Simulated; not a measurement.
# Bands, cutoff and cost in G0W0 for Ge3N4 (I-43d)

How do accuracy and time trade against each other in G0W0 on Ge3N4 (I-43d)?

Program: an electronic-structure code. Level of theory: G0W0 on PBEsol, plane waves, PAW. Results are calculated unless marked as measured.

## Step 1: The structure

The structure is cubic, space group I-43d (No. 220). Conventional cell: a = 6.865 Å, b = 6.865 Å, c = 6.865 Å, α = 90.00°, β = 90.00°, γ = 90.00°. Nearest to Ge lie 4 N at 1.86 Å. Nearest to N lie 3 Ge at 1.86 Å. Farther neighbours and most contacts between anions are not listed.

Coordinates:

```cif
data_structure
_symmetry_space_group_name_H-M 'P 1'
_symmetry_Int_Tables_number 1
_cell_length_a 5.9454
_cell_length_b 5.9454
_cell_length_c 5.9454
_cell_angle_alpha 109.471
_cell_angle_beta 109.471
_cell_angle_gamma 109.471
_cell_volume 161.78
loop_
_atom_site_label
_atom_site_type_symbol
_atom_site_fract_x
_atom_site_fract_y
_atom_site_fract_z
_atom_site_occupancy
Ge1 Ge 0.25000 0.12500 0.87500 1
Ge2 Ge 0.87500 0.25000 0.12500 1
Ge3 Ge 0.75000 0.37500 0.62500 1
Ge4 Ge 0.62500 0.75000 0.37500 1
Ge5 Ge 0.12500 0.87500 0.25000 1
Ge6 Ge 0.37500 0.62500 0.75000 1
N7 N 0.55520 0.55520 0.55520 1
N8 N 0.44480 0.50000 0.00000 1
N9 N 0.50000 0.00000 0.94480 1
N10 N 0.00000 0.44480 0.50000 1
N11 N 0.94480 0.50000 0.00000 1
N12 N 0.05520 0.05520 0.05520 1
N13 N 0.00000 0.94480 0.50000 1
N14 N 0.50000 0.00000 0.44480 1
```

The cell and positions come from the Crystallography Open Database and are kept as given unless a step says otherwise. This is not the form that Ge3N4 usually takes at ambient conditions. The default PAW set here is soft_2. Its files were made with PBE.

## Step 2: 122 empty bands, screening to 48 eV

G0W0 replaces the xc potential by the self-energy, built once from these orbitals. Only a window of levels is corrected, while the sums run over the empty bands that the input names.

File input.yaml:

```yaml
crystal:
  lattice:
    - [-3.4326, 3.4326, 3.4326]
    - [3.4326, -3.4326, 3.4326]
    - [3.4326, 3.4326, -3.4326]
  atoms:
    - { symbol: Ge, position: [0.25, 0.125, 0.875] }
    - { symbol: Ge, position: [0.875, 0.25, 0.125] }
    - { symbol: Ge, position: [0.75, 0.375, 0.625] }
    - { symbol: Ge, position: [0.625, 0.75, 0.375] }
    - { symbol: Ge, position: [0.125, 0.875, 0.25] }
    - { symbol: Ge, position: [0.375, 0.625, 0.75] }
    - { symbol: "N", position: [0.5552, 0.5552, 0.5552] }
    - { symbol: "N", position: [0.4448, 0.5, 0.0] }
    - { symbol: "N", position: [0.5, 0.0, 0.9448] }
    - { symbol: "N", position: [0.0, 0.4448, 0.5] }
    - { symbol: "N", position: [0.9448, 0.5, 0.0] }
    - { symbol: "N", position: [0.0552, 0.0552, 0.0552] }
    - { symbol: "N", position: [0.0, 0.9448, 0.5] }
    - { symbol: "N", position: [0.5, 0.0, 0.4448] }
kpoints:
  mp_grid: { grid: [4, 4, 4] }
hamiltonian:
  xc: pbesol
scf:
  occupations: { method: fixed }
gw:
  n_empty_bands: 122
  ecut_chi: 48
  qp_bands: [v4, c4]
  qp_kpoints: band_edges
  screening: { model: contour_deformation }
```

The run is started by

```bash
dft run input.yaml --threads 3 --pin off --max-ram 92160MiB --backend cuda --events-out ev --progress --plain --runs-dir out --devices 1 --max-vram 13GiB
```

Numbers of over 12 decimals in the logs are rounded to 6 here.

The log of the run:

```text
GPUs: using 1 of 1 available (devices: 1).
Engine: dft, x86_64-unknown-linux-gnu
Pseudopotentials: kind: paw
Pseudopotential: Ge, paw, valence charge 14, recommended cutoff 420 eV (normal), Ge.paw
Pseudopotential: N, paw, valence charge 5, recommended cutoff 420 eV (normal), N.paw
Functional definition: PBEsol
  exchange = pbesol_x
  correlation = pbesol_c
device memory: the entry about to start is reckoned to put 3.8 GiB on a device that reports 52.7 GiB free (of which the cap on the GPU budget leaves the run 13.0 GiB)
GPU FFT provider: cuFFT
GPU libraries: cuBLAS 13.8.2, cuFFT 12.4.0, cuSOLVER 12.3.4
Crystal: 14 atoms, lattice volume = 161.782 Å³
Basis set: ecut = 420 eV, 3103 PW (Γ)
Bands: 76, of which v1, the nominal top of the filled ones, is band 62 counted from 1 (61 counted from 0)
Symmetry: 24 space group operations
Space group: I-43d (ITA 220), of the structure as read, at distance tolerance 5.4e-5 Å
k-points: 8 of 64 (time reversal used)
Non-local potential: Ge, projectors of the file, l = 0: 2, l = 1: 2, l = 2: 3, l = 3: 1
Non-local potential: N, projectors of the file, l = 0: 2, l = 1: 2, l = 2: 1
PAW form: soft (Blöchl's): semilocal exchange-correlation on the pseudo side does not see the compensation charge
PAW frozen core: Ge, regenerated for the run's functional, and the local potential with it (the file was generated under x = pbe(κ = 0.804, μ = 0.219515), c = pbe(β = 0.066725))
PAW frozen core: N, regenerated for the run's functional, and the local potential with it (the file was generated under x = pbe(κ = 0.804, μ = 0.219515), c = pbe(β = 0.066725))
PAW one-centre angular grid: Ge, 590 points (default); XC on 64 Gauss nodes
PAW one-centre angular grid: N, 110 points (default); XC on 64 Gauss nodes
Initial density: superposition of atomic densities (neutral atoms: chi_scale 0, normalization atom), corrected by the library's trained network
Initial wavefunctions: pseudopotential atomic-orbital guess
GPU buffer pool allocated for 64000 grid points (all kernels)
GPU transforms: local potential and band sums: pruned to the plane-wave sphere, on 40×40×40
Functional: x = pbesol(κ = 0.804, μ = 0.123457), c = pbesol(β = 0.046)
SCF iter   1: F=—  HF=-28550.266520 eV  |F-HF|=—  |Δ(HF+E_count)|=         —  Δρ=1.10e-2  dr2=1.89e-1  ethr=1.77e-3  ⟨swp⟩=5.0  Hψ=2012  notcnv=0  defer=86
preconditioner: auto → Resta (q_TF=auto, 2.610 Å⁻¹)  ε∞=3.4  [insulator: Δε(μ)=1.527 eV  Ē_g=21.136 eV  n_scr=54 (ndim 8)  ℏωp=32.5 eV  f_vac=0.001  ε∞_Penn≈3.4]
SCF iter   2: F=—  HF=-28550.205667 eV  |F-HF|=—  |Δ(HF+E_count)|=   6.09e-2  Δρ=1.54e-3  dr2=3.32e-3  ethr=1.53e-4  ⟨swp⟩=2.0  Hψ=910  notcnv=0  defer=88
SCF iter   3: F=—  HF=-28550.205017 eV  |F-HF|=—  |Δ(HF+E_count)|=   6.50e-4  Δρ=7.81e-4  dr2=8.08e-4  ethr=2.68e-6  ⟨swp⟩=2.0  Hψ=1063  notcnv=0  defer=88
SCF iter   4: F=—  HF=-28550.205082 eV  |F-HF|=—  |Δ(HF+E_count)|=   6.54e-5  Δρ=3.15e-4  dr2=1.40e-4  ethr=6.51e-7  ⟨swp⟩=2.5  Hψ=1061  notcnv=0  defer=72
SCF iter   5: F=—  HF=-28550.205090 eV  |F-HF|=—  |Δ(HF+E_count)|=   7.62e-6  Δρ=5.56e-5  dr2=4.35e-6  ethr=1.13e-7  ⟨swp⟩=3.0  Hψ=1083  notcnv=0  defer=65
SCF iter   6: F=—  HF=-28550.205093 eV  |F-HF|=—  |Δ(HF+E_count)|=   3.57e-6  Δρ=9.65e-6  dr2=1.10e-7  ethr=3.51e-9  ⟨swp⟩=3.0  Hψ=1039  notcnv=0  defer=65
SCF iter   7: F=-28550.205093 eV  HF=-28550.205093 eV  |F-HF|=3.62e-9  |Δ(HF+E_count)|=   2.47e-8  Δρ=1.36e-6  dr2=2.05e-9  ethr=8.06e-11  ⟨swp⟩=8.1  Hψ=1948  notcnv=0
SCF 1 converged in 7 iterations: F = -28550.205093 eV  dr2 = 2.05e-9
  greatest PAW one-centre occupation: 0.999 electrons in one spin orbital (limit 2), on the Ge atom at site 2 (counted from 0), in its partial waves of l = 2
device memory: the entry about to start is reckoned to put 4.8 GiB on a device that reports 54.1 GiB free (of which the cap on the GPU budget leaves the run 13.0 GiB)
NSCF: frozen V_eff on 8 k-points
the band table was solved once the SCF had ended and its energy, with any forces and stress, was formed, with the checks that follow a solve (2193 applications of the Hamiltonian). They found nothing against the state; the energy, forces and stress were not computed again (output.eigenvalues in the input reference)
device memory: the entry about to start is reckoned to put 4.4 GiB on a device that reports 52.5 GiB free (of which the cap on the GPU budget leaves the run 13.0 GiB)
NSCF: frozen V_eff on 8 k-points
device memory: the entry about to start is reckoned to put 4.5 GiB on a device that reports 50.6 GiB free (of which the cap on the GPU budget leaves the run 13.0 GiB)
NSCF: frozen V_eff on 8 k-points
G₀W₀ screening: q 1/8
[... further progress lines ...]
SCF converged after 7 iterations
Free energy (F): -28550.205093 eV
Harris-Foulkes:  -28550.205093 eV  (|F-HF|=3.62e-9)
Internal energy: -28550.205093 eV  (E = F + TS)
E sigma→0 (E₀):  -28550.205093 eV
Fermi energy:    9.875895 eV
--- Per-component energies (eV) ---
  E_band       = -683.917338
  E_kinetic    = 1716.431575
  E_local      = -15101.967278  (includes V_loc(G=0)·N_el)
  E_nonlocal   = 2916.681107
  E_hartree    = 6428.636422
  E_xc         = -920.858445
  E_vxc        = -991.171357  (∫ρ·V_xc dr)
  E_paw        = -12883.924831  (= ΣΔE_a)
  E_vpaw       = -2081.165068  (= ΣTr[D̂ρ^β])
  E_aug_tail   = 0.001756  (compensation charges beyond the density's cutoff)
  E_ewald      = -10710.937807
  E_core_change = 5.732408  (= ΣΔE_core)
  E_smearing   = -0.000000  (= −TS)
  E_closure    = 0.000000  (closes the sum)
  Σ components = -28550.205093   (vs F -28550.205093, Δ=0.00e0)
--- Band table (eV; the first three rows and the last of 8) ---
  k-point 0: bands = [... 58 lower, 9.8065, 9.8065, 9.8065, 9.8437, 11.4696, 12.8111, 12.8111, 12.8111, ... 10 higher]
  k-point 1: bands = [... 58 lower, 8.9896, 9.4707, 9.8256, 9.8465, 12.6278, 13.0302, 13.1668, 13.5551, ... 10 higher]
  k-point 2: bands = [... 58 lower, 8.8595, 8.8595, 9.8759, 9.8759, 13.5613, 13.5613, 14.2504, 14.2504, ... 10 higher]
  k-point 7: bands = [... 58 lower, 8.3647, 8.3647, 8.7214, 8.7214, 14.8944, 14.8944, 14.8944, 14.8944, ... 10 higher]
--- G₀W₀: contour deformation, 6 samples at zero and on the imaginary axis and 3 off it, 64 q-points, 122 empty bands' worth ---
  eigenvalues of the whole cell's RPA ε∞ on this k-mesh (on a slab, of 1 + 4πα/V) = 6.0051, 6.0051, 6.0051; static W/v taken at q = 0 is 0.166524
  bands read: the sum over 184 bands ends inside a degenerate multiplet in 4 slots, whose members it reads at an even weight; the widest, k=7: bands 183 to 188 (counted from 1) at 2/6 each
  gw.qp_kpoints: band_edges: 7 of 8 stored k-points solved, in 1 pass; an edge of the gap read off the rows below is read off those points alone
    valence top: of the k-points left out ik 7 came nearest to being solved in a further pass, in band 61 (counted from 1, as in the quasiparticle table): it holds the edge there only if its correction is more favourable than any solved in that band by at least 1.132 eV; those differ by 0.098 eV
    conduction bottom: of the k-points left out ik 7 came nearest to being solved in a further pass, in band 65 (counted from 1, as in the quasiparticle table): it holds the edge there only if its correction is more favourable than any solved in that band by at least 3.339 eV; those differ by 0.483 eV
  `?` marks the rows in doubt; gw_qp.tsv's column doubts and the gw_qp event give each row's grounds
    ik  band        ε_KS         Σx   Σc(E_QP)       V_xc       Z   E_QP_lin       E_QP  E_QP is
     0    59      9.8065   -22.1827     3.9867   -18.2176  0.7702     9.8280     9.8280  root
     0    60      9.8065   -22.1827     3.9867   -18.2176  0.7702     9.8280     9.8280  root
     0    61      9.8065   -22.1827     3.9867   -18.2176  0.7702     9.8280     9.8280  root
     0    62      9.8437   -22.2245     4.2648   -17.9162  0.7671     9.8001     9.8002  root
     0    63     11.4696   -13.2690    -3.4155   -17.8662  0.8119    12.6706    12.6513  root
     0    64     12.8111   -11.0835    -3.6938   -16.0340  0.8130    14.0937    14.0678  root
     0    65     12.8111   -11.0835    -3.6938   -16.0340  0.8130    14.0937    14.0678  root
     0    66     12.8111   -11.0835    -3.6938   -16.0340  0.8130    14.0937    14.0678  root
     1    59      8.9896   -21.3782     3.9766   -17.2776  0.7648     8.8654     8.8656  root
     1    60      9.4707   -21.7843     4.1071   -17.6050  0.7675     9.3984     9.3985  root
     1    61      9.8256   -22.1779     4.1215   -18.0479  0.7685     9.8171     9.8171  root
     1    62      9.8465   -22.2215     4.0459   -18.1897  0.7697     9.8606     9.8606  root
     1    63     12.6278   -13.4736    -3.3877   -18.1945  0.8031    13.9927    13.9611  root
     1    64     13.0302   -10.4599    -3.8126   -15.4934  0.8156    14.2752    14.2511  root
     1    65     13.1668   -11.0328    -3.7746   -16.0957  0.8113    14.4842    14.4550  root
     1    66     13.5551   -11.0148    -3.8909   -16.2400  0.8086    14.9240    14.8893  root
     2    59      8.8595   -21.5131     4.0734   -17.3184  0.7652     8.7380     8.7383  root
     2    60      8.8595   -21.5131     4.0734   -17.3184  0.7652     8.7380     8.7383  root
     2    61      9.8759   -22.2570     4.1369   -18.1189  0.7687     9.8746     9.8746  root
     2    62      9.8759   -22.2570     4.1369   -18.1189  0.7687     9.8746     9.8746  root
     2    63     13.5613   -12.0753    -3.9029   -17.4024  0.8028    15.0312    14.9855  root
     2    64     13.5613   -12.0753    -3.9029   -17.4024  0.8028    15.0312    14.9855  root
     2    65     14.2504   -10.5668    -4.0109   -15.9497  0.8059    15.6645    15.6224  root
     2    66     14.2504   -10.5668    -4.0109   -15.9497  0.8059    15.6645    15.6224  root
[...]
4    63     14.4203   -12.3816    -4.2235   -18.1838  0.7956    16.1004    15.9990  root ?
     4    64     14.4203   -12.3816    -4.2235   -18.1838  0.7956    16.1004    15.9990  root ?
     4    65     14.4203   -12.3816    -4.2235   -18.1838  0.7956    16.1004    15.9990  root ?
     4    66     14.4203   -12.3816    -4.2235   -18.1838  0.7956    16.1004    15.9990  root ?
[...]
6    59      8.7318   -21.5221     4.1267   -17.2469  0.7635     8.5829     8.5833  root
     6    60      8.7318   -21.5221     4.1267   -17.2469  0.7635     8.5829     8.5833  root
     6    61      9.4240   -21.8608     4.1689   -17.6158  0.7658     9.3479     9.3480  root
     6    62      9.4240   -21.8608     4.1689   -17.6158  0.7658     9.3479     9.3480  root
     6    63     14.0660   -10.4138    -4.0249   -15.7318  0.8062    15.3929    15.3591  root
     6    64     14.0660   -10.4138    -4.0249   -15.7318  0.8062    15.3929    15.3591  root
     6    65     14.5219    -9.9584    -4.0617   -15.3083  0.8049    15.8442    15.8102  root
     6    66     14.5219    -9.9584    -4.0617   -15.3083  0.8049    15.8442    15.8102  root
```

Elapsed: 23 s, on 1 × NVIDIA H100 80GB HBM3 (shared by 6 runs) with 3 threads of AMD EPYC 7R13 (Zen 3), shared host; peak memory 1.2 GiB; 32 s of CPU time.

Numbers from this step:

| Item | Value |
| --- | --- |
| bands summed | 184 |
| RPA ε∞ on this mesh (eigenvalues) | 6.005, 6.005, 6.005 |
| plane waves in the screening matrix | 135 |
| q-points in the mesh | 64 |
| G0W0 gap on the mesh | 2.777 eV |
| k of the valence top | 0, 0, -0.5 |
| k of the conduction bottom | 0, 0, 0 |
| starting gap on the mesh | 1.594 eV |
| Z at the valence top | 0.7687 |
| Z at the conduction bottom | 0.8119 |
| least direct G0W0 gap on the computed points | 2.823 eV |

The gap on the mesh goes from 1.59 eV to 2.78 eV, a correction of +1.18 eV. Between the two edge states, bare exchange in place of the xc potential would open the gap by 8.74 eV, and correlation takes back 7.55 eV.

## Step 3: 345 empty bands, screening to 96 eV

Bands and screening cutoff are moved together, since each hides the error of the other.

Edit input.yaml of step 2 so:

```diff
@@ -27,4 +27,4 @@
 gw:
-  n_empty_bands: 122
-  ecut_chi: 48
+  n_empty_bands: 345
+  ecut_chi: 96
   qp_bands: [v4, c4]
```

The log of the run:

```text
GPUs: using 1 of 1 available (devices: 1).
[...]
GPU FFT provider: cuFFT
GPU libraries: cuBLAS 13.8.2, cuFFT 12.4.0, cuSOLVER 12.3.4
Crystal: 14 atoms, lattice volume = 161.782 Å³
Basis set: ecut = 420 eV, 3103 PW (Γ)
Bands: 76, of which v1, the nominal top of the filled ones, is band 62 counted from 1 (61 counted from 0)
Symmetry: 24 space group operations
[...]
k-points: 8 of 64 (time reversal used)
[...]
GPU buffer pool allocated for 64000 grid points (all kernels)
[...]
SCF iter   1: F=—  HF=-28550.266520 eV  |F-HF|=—  |Δ(HF+E_count)|=         —  Δρ=1.10e-2  dr2=1.89e-1  ethr=1.77e-3  ⟨swp⟩=5.0  Hψ=2012  notcnv=0  defer=86
[...]
SCF iter   7: F=-28550.205093 eV  HF=-28550.205093 eV  |F-HF|=3.62e-9  |Δ(HF+E_count)|=   2.47e-8  Δρ=1.36e-6  dr2=2.05e-9  ethr=8.06e-11  ⟨swp⟩=8.1  Hψ=1948  notcnv=0
SCF 1 converged in 7 iterations: F = -28550.205093 eV  dr2 = 2.05e-9
[...]
NSCF: frozen V_eff on 8 k-points
[...]
G₀W₀ screening: q 1/8
[... further progress lines ...]
SCF converged after 7 iterations
Free energy (F): -28550.205093 eV
[...]
Internal energy: -28550.205093 eV  (E = F + TS)
E sigma→0 (E₀):  -28550.205093 eV
Fermi energy:    9.875895 eV
[...]
--- Band table (eV; the first three rows and the last of 8) ---
  k-point 0: bands = [... 58 lower, 9.8065, 9.8065, 9.8065, 9.8437, 11.4696, 12.8111, 12.8111, 12.8111, ... 10 higher]
  k-point 1: bands = [... 58 lower, 8.9896, 9.4707, 9.8256, 9.8465, 12.6278, 13.0302, 13.1668, 13.5551, ... 10 higher]
  k-point 2: bands = [... 58 lower, 8.8595, 8.8595, 9.8759, 9.8759, 13.5613, 13.5613, 14.2504, 14.2504, ... 10 higher]
  k-point 7: bands = [... 58 lower, 8.3647, 8.3647, 8.7214, 8.7214, 14.8944, 14.8944, 14.8944, 14.8944, ... 10 higher]
[...]
0    59      9.8065   -22.1827     3.5842   -18.2176  0.7627     9.4235     9.4255  root
     0    60      9.8065   -22.1827     3.5842   -18.2176  0.7627     9.4235     9.4255  root
     0    61      9.8065   -22.1827     3.5842   -18.2176  0.7627     9.4235     9.4255  root
     0    62      9.8437   -22.2245     3.8799   -17.9162  0.7596     9.4125     9.4153  root
     0    63     11.4696   -13.2690    -3.6365   -17.8662  0.8022    12.4404    12.4302  root
     0    64     12.8111   -11.0835    -4.0284   -16.0340  0.8074    13.7439    13.7332  root
     0    65     12.8111   -11.0835    -4.0284   -16.0340  0.8074    13.7439    13.7332  root
     0    66     12.8111   -11.0835    -4.0284   -16.0340  0.8074    13.7439    13.7332  root
[...]
6    63     14.0660   -10.4138    -4.3806   -15.7318  0.8011    15.0170    15.0033  root
     6    64     14.0660   -10.4138    -4.3806   -15.7318  0.8011    15.0170    15.0033  root
     6    65     14.5219    -9.9584    -4.4299   -15.3083  0.8004    15.4555    15.4419  root
     6    66     14.5219    -9.9584    -4.4299   -15.3083  0.8004    15.4555    15.4419  root
```

Elapsed: 41 s, on 1 × NVIDIA H100 80GB HBM3 (shared by 6 runs) with 3 threads; peak memory 1.6 GiB.

Numbers from this step:

| Quantity | Value |
| --- | --- |
| bands summed | 407 |
| RPA ε∞ on this mesh (eigenvalues) | 5.882, 5.882, 5.882 |
| plane waves in the screening matrix | 369 |
| q-points in the mesh | 64 |
| G0W0 gap on the mesh | 2.954 eV |
| k of the valence top | 0, 0, -0.5 |
| k of the conduction bottom | 0, 0, 0 |
| starting gap on the mesh | 1.594 eV |
| Z at the valence top | 0.7611 |
| Z at the conduction bottom | 0.8022 |
| least direct G0W0 gap on the computed points | 3.005 eV |

Against the run with 4×4×4 mesh, 122 empty bands, screening to 48 eV, the gap moves by +0.18 eV.

## Step 4: 743 empty bands, screening to 160 eV

Edit input.yaml of step 3 so:

```diff
@@ -27,4 +27,4 @@
 gw:
-  n_empty_bands: 345
-  ecut_chi: 96
+  n_empty_bands: 743
+  ecut_chi: 160.0
   qp_bands: [v4, c4]
```

The log of the run:

```text
GPUs: using 1 of 1 available (devices: 1).
[...]
GPU FFT provider: cuFFT
GPU libraries: cuBLAS 13.8.2, cuFFT 12.4.0, cuSOLVER 12.3.4
Crystal: 14 atoms, lattice volume = 161.782 Å³
Basis set: ecut = 420 eV, 3103 PW (Γ)
Bands: 76, of which v1, the nominal top of the filled ones, is band 62 counted from 1 (61 counted from 0)
Symmetry: 24 space group operations
[...]
k-points: 8 of 64 (time reversal used)
[...]
0    66     12.8111   -11.0835    -4.2751   -16.0340  0.8055    13.4917    13.4866  root
[...]
6    63     14.0660   -10.4138    -4.6233   -15.7318  0.7993    14.7674    14.7607  root
     6    64     14.0660   -10.4138    -4.6233   -15.7318  0.7993    14.7674    14.7607  root
     6    65     14.5219    -9.9584    -4.6587   -15.3083  0.7989    15.2201    15.2131  root
     6    66     14.5219    -9.9584    -4.6587   -15.3083  0.7989    15.2201    15.2131  root
[key lines of the parts left out:]
SCF converged after 7 iterations
Free energy (F): -28550.205093 eV
Fermi energy:    9.875895 eV
```

Run time: 87 s. Hardware: 1 × NVIDIA H100 80GB HBM3 (shared by 6 runs) with 3 threads; peak memory 2.6 GiB; 2.2 min of CPU time.

This step gave:

```yaml
bands_summed: 805
rpa_eps_infinity_on_this_mesh_eigenvalues: 5.849, 5.849, 5.849
plane_waves_in_the_screening_matrix: 767
g0w0_gap_on_the_mesh: 2.946 eV
k_of_the_valence_top: 0, 0, -0.5
k_of_the_conduction_bottom: 0, 0, 0
starting_gap_on_the_mesh: 1.594 eV
least_direct_g0w0_gap_on_the_computed_points: 2.996 eV
```

Against the run with 4×4×4 mesh, 345 empty bands, screening to 96 eV, the gap moves by −0.007 eV.

(Continued in part 2 of 2.)

[Paths, hosts, dates, memory and timing lines, banners, echoed tables and standing remarks are left out of the program output.]

[Logs are printed without paths, hosts, clocks, repeated set-up lines and the standing remarks that a program may print on its own settings, such as how far it seeks lower states.]

[Runs of the session that timed out or met a known fault of the program may be left out.]

[Cells called generated may have been cut or substituted from an entry of the Crystallography Open Database or the Materials Project.]

[Hosts, paths, dates, database ids (printed as entryN), source tags and the programs' standing remarks are cut or masked in the printed files.]
